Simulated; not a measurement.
# Quasiparticle gap of AlH3 (R-3c), part 2 of 2

How far does one-shot GW move the PBE gap of AlH3 (R-3c)?

PBE, then G0W0 on it, plane waves, PAW. Known limits of the many-body steps: finite bands, screening cutoff and k mesh; no spin-orbit coupling in G0W0.

So far. Step 2 (Bands along the symmetry lines): Over mesh and path the gap is 2.289 eV, from k = (0.566, 0.000, 0.434) to k = Γ. The least direct gap found is 2.374 eV, at k = Γ. On the 6×6×6 mesh alone the same run gives 2.306 eV, so that mesh misses an edge of PBE: 2.306 − 2.289 = +0.017 eV.

In doubt: masses and optical values from hybrid runs of this build are listed as unsure (in some of the runs), which bears on the screening that GW takes from such a start.

## 3. G0W0 on the 4×4×4 mesh

G0W0 replaces the xc potential by a self-energy built once from the orbitals of the start. Levels are corrected in the window of bands that the input names, at points of the mesh.

This step: G0W0 on PBE, plane waves, PAW.

input.yaml reads:

```yaml
crystal:
  lattice:
    - [2.22465, 1.2844022764, 3.9345666667]
    - [-2.22465, 1.2844022764, 3.9345666667]
    - [0.0, -2.5688045527, 3.9345666667]
  atoms:
    - { symbol: Al, position: [0.0, 0.0, 0.0] }
    - { symbol: Al, position: [0.5, 0.5, 0.5] }
    - { symbol: H, position: [0.878, 0.622, 0.25] }
    - { symbol: H, position: [0.25, 0.878, 0.622] }
    - { symbol: H, position: [0.622, 0.25, 0.878] }
    - { symbol: H, position: [0.122, 0.378, 0.75] }
    - { symbol: H, position: [0.75, 0.122, 0.378] }
    - { symbol: H, position: [0.378, 0.75, 0.122] }
kpoints:
  mp_grid: { grid: [4, 4, 4] }
hamiltonian:
  xc: pbe
scf:
  occupations: { method: fixed }
gw:
  n_empty_bands: 433
  ecut_chi: 200.0
  qp_bands: [v2, c2]
  qp_kpoints: band_edges
  screening: { model: contour_deformation }
```

Launch:

```bash
$ dft run input.yaml --threads 3 --pin off --max-ram 64512MiB --backend cuda --events-out ev --progress --plain --runs-dir out --devices 1 --max-vram 24GiB  # rebuilt from the run's record
```

Numbers of over 12 decimals in the logs are rounded to 6 here.

The program printed:

```text
GPUs: using 1 of 1 available (devices: 1).
[...]
GPU FFT provider: cuFFT
GPU libraries: cuBLAS 13.8.1, cuFFT 12.4.0, cuSOLVER 12.3.2
Crystal: 8 atoms, lattice volume = 67.454 Å³
Basis set: ecut = 420 eV, 1309 PW (Γ)
Bands: 14, of which v1, the nominal top of the filled ones, is band 6 counted from 1 (5 counted from 0)
Symmetry: 12 space group operations
[...]
k-points: 13 of 64
[...]
GPU buffer pool allocated for 32768 grid points (all kernels)
[...]
SCF iter   1: F=—  HF=-1170.254984 eV  |F-HF|=—  |Δ(HF+E_count)|=         —  Δρ=6.62e-4  dr2=1.24e-4  ethr=1.77e-3  ⟨swp⟩=4.3  Hψ=953  notcnv=0  defer=61
[...]
SCF iter   6: F=-1170.256043 eV  HF=-1170.256043 eV  |F-HF|=5.23e-12  |Δ(HF+E_count)|=   1.57e-9  Δρ=1.35e-7  dr2=7.03e-12  ethr=1.05e-11  ⟨swp⟩=5.7  Hψ=1119  notcnv=0
SCF 1 converged in 6 iterations: F = -1170.256043 eV  dr2 = 7.03e-12
[...]
NSCF: frozen V_eff on 13 k-points, pencils in batches of 32, up to order 56
the band table was solved once the SCF had ended and its energy, with any forces and stress, was formed, with the checks that follow a solve (1058 applications of the Hamiltonian). They found nothing against the state; the energy, forces and stress were not computed again (output.eigenvalues in the input reference)
[...]
NSCF: frozen V_eff on 13 k-points
G₀W₀ screening: q 1/13
[... further progress lines ...]
[...]
SCF converged after 6 iterations
Free energy (F): -1170.256043 eV
[...]
Internal energy: -1170.256043 eV  (E = F + TS)
E sigma→0 (E₀):  -1170.256043 eV
Fermi energy:    1.080463 eV
[...]
--- Band table (eV; the first three rows and the last of 13) ---
  k-point 0: bands = [... 2 lower, -0.6710, -0.6710, 1.0115, 1.0115, 3.3851, 7.0944, 7.0974, 7.0974, ... 4 higher]
  k-point 1: bands = [... 2 lower, -1.0492, -0.7496, 0.3592, 0.5970, 4.4305, 6.2266, 7.1182, 7.5975, ... 4 higher]
  k-point 2: bands = [... 2 lower, -0.6035, -0.6035, -0.2622, -0.2622, 5.1239, 5.1239, 8.7931, 8.7931, ... 4 higher]
  k-point 12: bands = [... 2 lower, -0.1575, -0.1575, -0.1575, -0.1575, 6.0159, 6.0159, 9.5342, 9.5342, ... 4 higher]
--- G₀W₀: contour deformation, 7 samples at zero and on the imaginary axis and 2 off it, 64 q-points, 433 empty bands' worth ---
  eigenvalues of the whole cell's RPA ε∞ on this k-mesh (on a slab, of 1 + 4πα/V) = 4.0879, 4.0879, 4.2934; static W/v taken at q = 0 is 0.240784
  bands read: the sum over 439 bands ends inside a degenerate multiplet in 5 slots, whose members it reads at an even weight; the widest, k=12: bands 439 to 442 (counted from 1) at 1/4 each
  gw.qp_kpoints: band_edges: 11 of 13 stored k-points solved, in 1 pass; an edge of the gap read off the rows below is read off those points alone
    valence top: of the k-points left out ik 7 came nearest to being solved in a further pass, in band 5 (counted from 1, as in the quasiparticle table): it holds the edge there only if its correction is more favourable than any solved in that band by at least 0.473 eV; those differ by 0.084 eV
    conduction bottom: of the k-points left out ik 7 came nearest to being solved in a further pass, in band 7 (counted from 1, as in the quasiparticle table): it holds the edge there only if its correction is more favourable than any solved in that band by at least 1.156 eV; those differ by 0.388 eV
    ik  band        ε_KS         Σx   Σc(E_QP)       V_xc       Z   E_QP_lin       E_QP  E_QP is
     0     5      1.0115   -15.6881     2.1110   -12.1361  0.7729    -0.4565    -0.4295  root
     0     6      1.0115   -15.6881     2.1110   -12.1361  0.7729    -0.4565    -0.4295  root
     0     7      3.3851    -8.1079    -3.5997   -12.4391  0.8040     4.1210     4.1166  root
     0     8      7.0944    -3.5627    -4.1131    -8.0833  0.8119     7.5036     7.5018  root
     1     5      0.3592   -15.7821     2.2825   -12.0647  0.7676    -1.1053    -1.0756  root
     1     6      0.5970   -15.8429     2.2067   -12.2030  0.7699    -0.8644    -0.8362  root
     1     7      4.4305    -7.4412    -3.7445   -11.8464  0.8027     5.0952     5.0912  root
     1     8      6.2266    -5.6891    -4.0517   -10.3318  0.8031     6.8214     6.8176  root
     2     5     -0.2622   -15.9957     2.4539   -12.1113  0.7622    -1.7249    -1.6926  root
     2     6     -0.2622   -15.9957     2.4539   -12.1113  0.7622    -1.7249    -1.6926  root
     2     7      5.1239    -6.0251    -3.8450   -10.4460  0.8076     5.7031     5.6999  root
     2     8      5.1239    -6.0251    -3.8450   -10.4460  0.8076     5.7031     5.6999  root
     3     5     -0.7863   -15.7951     2.6144   -11.7520  0.7560    -2.2516    -2.2151  root
     3     6      1.0805   -15.4198     2.0319   -11.9710  0.7747    -0.3619    -0.3365  root
     3     7      5.4933    -7.9197    -3.9129   -12.5030  0.7939     6.1683     6.1637  root
     3     8      6.9348    -4.0171    -4.0388    -8.4282  0.8101     7.3086     7.3070  root
     4     5     -0.9193   -15.8970     2.6275   -11.8712  0.7545    -2.3527    -2.3176  root
     4     6      0.9258   -15.9018     2.1153   -12.3637  0.7724    -0.5232    -0.4970  root
     4     7      6.6164    -6.3416    -4.1151   -11.0629  0.7957     7.2268     7.2225  root
     4     8      7.1780    -5.3113    -4.2025   -10.0464  0.7983     7.7139     7.7106  root
     6     5     -1.9291   -16.4434     3.1524   -11.8225  0.7392    -3.4473    -3.3976  root
     6     6      1.0584   -15.0370     1.9623   -11.6841  0.7762    -0.3562    -0.3321  root
     6     7      6.7039    -4.7210    -3.9339    -8.9986  0.8077     7.0489     7.0476  root
     6     8      8.5871    -6.6215    -4.5101   -11.7511  0.7723     9.2103     9.2066  root
     8     5      0.0775   -16.0917     2.3757   -12.2825  0.7648    -1.3868    -1.3560  root
     8     6      0.7803   -15.9932     2.1002   -12.4957  0.7718    -0.6423    -0.6170  root
     8     7      6.1653    -6.9564    -4.1438   -11.8089  0.7949     6.8796     6.8739  root
     8     8      6.1837    -5.4402    -3.9301    -9.8640  0.8052     6.6799     6.6774  root
     9     5     -0.5865   -16.0392     2.4951   -12.1486  0.7591    -2.0144    -1.9820  root
     9     6      0.8489   -15.8295     2.1427   -12.2605  0.7718    -0.6042    -0.5774  root
     9     7      5.7813    -5.6866    -3.8712   -10.0485  0.8054     6.2743     6.2719  root
     9     8      7.0695    -5.8988    -4.2380   -10.7622  0.7956     7.6998     7.6950  root
    10     5     -0.4079   -16.0267     2.4246   -12.2177  0.7614    -1.8229    -1.7923  root
    10     6      0.9897   -15.8009     2.0897   -12.2917  0.7730    -0.4556    -0.4298  root
    10     7      6.7716    -5.8123    -4.0326   -10.3419  0.7997     7.2713     7.2685  root
    10     8      7.3066    -5.0249    -4.2734    -9.8632  0.7977     7.8753     7.8714  root
    11     5      0.4258   -15.9961     2.2340   -12.3520  0.7684    -1.0120    -0.9843  root
    11     6      0.4258   -15.9961     2.2340   -12.3520  0.7684    -1.0120    -0.9843  root
    11     7      7.0400    -5.0453    -4.1528    -9.7196  0.8006     7.5647     7.5615  root
    11     8      7.0400    -5.0453    -4.1528    -9.7196  0.8006     7.5647     7.5615  root
    12     5     -0.1575   -16.1161     2.4593   -12.2169  0.7624    -1.6297    -1.5974  root
    12     6     -0.1575   -16.1161     2.4593   -12.2169  0.7624    -1.6297    -1.5974  root
    12     7      6.0159    -5.9774    -4.0585   -10.6609  0.8039     6.6451     6.6409  root
    12     8      6.0159    -5.9774    -4.0585   -10.6609  0.8039     6.6451     6.6409  root
```

The job ended after 14 s (1 × NVIDIA H100 80GB HBM3 (shared by 3 runs) with 3 threads of AMD EPYC 7R13 (Zen 3), shared host; peak memory 1.6 GiB).

This step gave:

| Property | Result |
| --- | --- |
| bands summed | 439 |
| RPA ε∞ on this mesh (eigenvalues) | 4.088, 4.088, 4.293 |
| plane waves in the screening matrix | 429 |
| q-points in the mesh | 64 |
| G0W0 gap over the corrected points | 4.449 eV |
| k of the valence top | 0, -0.5, -0.5 |
| k of the conduction bottom | 0, 0, 0 |
| starting gap on the mesh | 2.305 eV |
| Z at the valence top | 0.7762 |
| Z at the conduction bottom | 0.8040 |
| least direct G0W0 gap over the corrected points | 4.546 eV |

Over 11 of 13 irreducible mesh points the G0W0 gap is 4.449 eV, from k = (0.000, -0.500, -0.500) to k = Γ. The PBE gap of this run on the mesh is 2.305 eV. Other states bound it: the two that bound the G0W0 gap lie 2.327 eV apart in PBE, so state for state the correction is 4.449 − 2.327 = +2.122 eV, while gap against gap it is 4.449 − 2.305 = +2.144 eV. The start of this run differs from the step before in mesh (6×6×6 and 4×4×4).

Labels follow the order of the start: v1 is the top filled band, c1 the lowest empty one; levels that stay degenerate share a row, the window can cut a multiplet, doubted levels are not marked in this list, bands outside the window were not corrected, and the list may be a part of the corrected levels. Levels before and after the correction, in eV, zero at the valence-band top of each column:

```
           conduction bottom  valence top
Kohn-Sham               2.30         0.00
     G0W0               4.45         0.00
```

```
                      level  occupation  energy (eV)
Kohn-Sham           Γ v2-v1           2       -0.069
Kohn-Sham              Γ c1           0        2.305
Kohn-Sham              Γ c2           0        6.014
Kohn-Sham  (0 -0.5 -0.5) v2           2       -3.010
Kohn-Sham  (0 -0.5 -0.5) v1           2       -0.022
Kohn-Sham  (0 -0.5 -0.5) c1           0        5.623
Kohn-Sham  (0 -0.5 -0.5) c2           0        7.507
     G0W0           Γ v2-v1           2       -0.097
     G0W0              Γ c1           0        4.449
     G0W0              Γ c2           0        7.834
     G0W0  (0 -0.5 -0.5) v2           2       -3.066
     G0W0  (0 -0.5 -0.5) v1           2        0.000
     G0W0  (0 -0.5 -0.5) c1           0        7.380
     G0W0  (0 -0.5 -0.5) c2           0        9.539
```

The parts of the quasiparticle energy for the two states that bound the G0W0 gap, in eV on the run's own scale (QP = start + Σx + Σc − Vxc, with Σc at the quasiparticle energy):

```
             edge                        k  band  start       Σx      Σc      Vxc      Z      QP
      valence top  (0.000, -0.500, -0.500)     6  1.058  −15.037   1.962  −11.684  0.776  −0.332
conduction bottom                        Γ     7  3.385   −8.108  −3.600  −12.439  0.804   4.117
```

## 4. Side by side

Each gap is the least one over the points named; times are wall times on shared hosts, not benchmarks. A G0W0 time includes the run's own self-consistent start. Rows marked * are further runs, not shown as steps, whose inputs differ from the G0W0 step on the same start in the columns given; solver thresholds can differ too.

```
    level   mesh       files, cutoff    bands summed, screening                            points  gap (eV)              valence top  conduction bottom  least direct gap (eV)   time
      PBE  6×6×6  soft_2 PAW, 420 eV                          -                     mesh and path     2.289    (0.566, 0.000, 0.434)                  Γ                  2.374    6 s
G0W0@PBE*  4×4×4  soft_2 PAW, 420 eV                159, 100 eV  11 of 13 irreducible mesh points     4.333    (0.000, 0.250, 0.250)                  Γ                  4.422  3.7 s
 G0W0@PBE  4×4×4  soft_2 PAW, 420 eV                439, 200 eV  11 of 13 irreducible mesh points     4.449  (0.000, -0.500, -0.500)                  Γ                  4.546   14 s
G0W0@PBE*  4×4×4  soft_2 PAW, 420 eV  439, 200 eV, plasmon pole  11 of 13 irreducible mesh points     4.435  (0.000, -0.500, -0.500)                  Γ                  4.530   15 s
```

## 5. Outcome

* PBE gap over mesh and path: 2.289 eV, from k = (0.566, 0.000, 0.434) to k = Γ
* G0W0@PBE gap over 11 of 13 irreducible mesh points: 4.449 eV, from k = (0.000, -0.500, -0.500) to k = Γ
* GW settings: 4×4×4 mesh, 433 empty bands, screening to 200 eV
* known limits: finite bands, screening cutoff and k mesh; no spin-orbit coupling in G0W0

In words: Over 11 of 13 irreducible mesh points the G0W0 gap is 4.449 eV, from k = (0.000, -0.500, -0.500) to k = Γ. The PBE gap of this run on the mesh is 2.305 eV. Other states bound it: the two that bound the G0W0 gap lie 2.327 eV apart in PBE, so state for state the correction is 4.449 − 2.327 = +2.122 eV, while gap against gap it is 4.449 − 2.305 = +2.144 eV. The valence state moves by −0.332 − 1.058 = −1.390 eV and the conduction state by 4.117 − 3.385 = +0.732 eV, on the run's own scale; how far single levels stand from their limit in bands is not shown. Over mesh and path, PBE puts the valence top at k = (0.566, 0.000, 0.434), where no G0W0 correction was computed. The G0W0 gap over the whole zone is therefore not known from this run; at its settings it can only be equal to or under the 4.449 eV found, and no correction is carried over from another point. For the start itself the gap is 2.289 eV over mesh and path and 2.305 eV on the mesh of the G0W0 run, in runs that differ in mesh (6×6×6 and 4×4×4). From 159 bands and 100 eV to 439 bands and 200 eV the gap moves by 4.449 − 4.333 = +0.116 eV; bands and screening cutoff rise together, so their parts are not told apart. The states that bound the gap change along the series, so no limit is drawn and it is not known. With the plasmon pole model in place of the contour deformation model and all else as in the G0W0@PBE row with 439 bands, the gap differs by 4.435 − 4.449 = −0.014 eV. G0W0 on other starts in this series, not shown as steps and not all at these settings: 5.041 eV on HSE06 (4×4×4, soft_2 PAW, 439 bands, 200 eV) and 4.244 eV on LDA (4×4×4, soft_2 PAW, 439 bands, 200 eV). The G0W0 runs are scalar-relativistic. No pair of G0W0 runs that differ in the mesh alone is shown (4×4×4 is a supercell whose nearest images lie 18 Å apart), so the error from the mesh is not known here. G0W0 is shown with one set of atomic data (soft_2 PAW), so the error from the files is not known here.

[Paths, hosts, dates, memory and timing lines, banners, echoed tables and standing remarks are left out of the program output.]

[Logs are printed without paths, hosts, clocks, repeated set-up lines and the standing remarks that a program may print on its own settings, such as how far it seeks lower states.]

[Runs of the session that timed out or met a known fault of the program may be left out.]

[Cells called generated may have been cut or substituted from an entry of the Crystallography Open Database or the Materials Project.]

[Hosts, paths, dates, database ids (printed as entryN), source tags and the programs' standing remarks are cut or masked in the printed files.]

[Where an RPA ε∞ is given, it is that of the G0W0 mesh and is not shown converged in it. Names of k-points follow the symmetry that the program found, which can be lower than the space group named. Band edges on a path are those of the sampled points; other points can move an edge, and change direct to indirect where valleys lie close.]

[Hybrid gaps are those of their k-mesh and are not shown converged in it.]
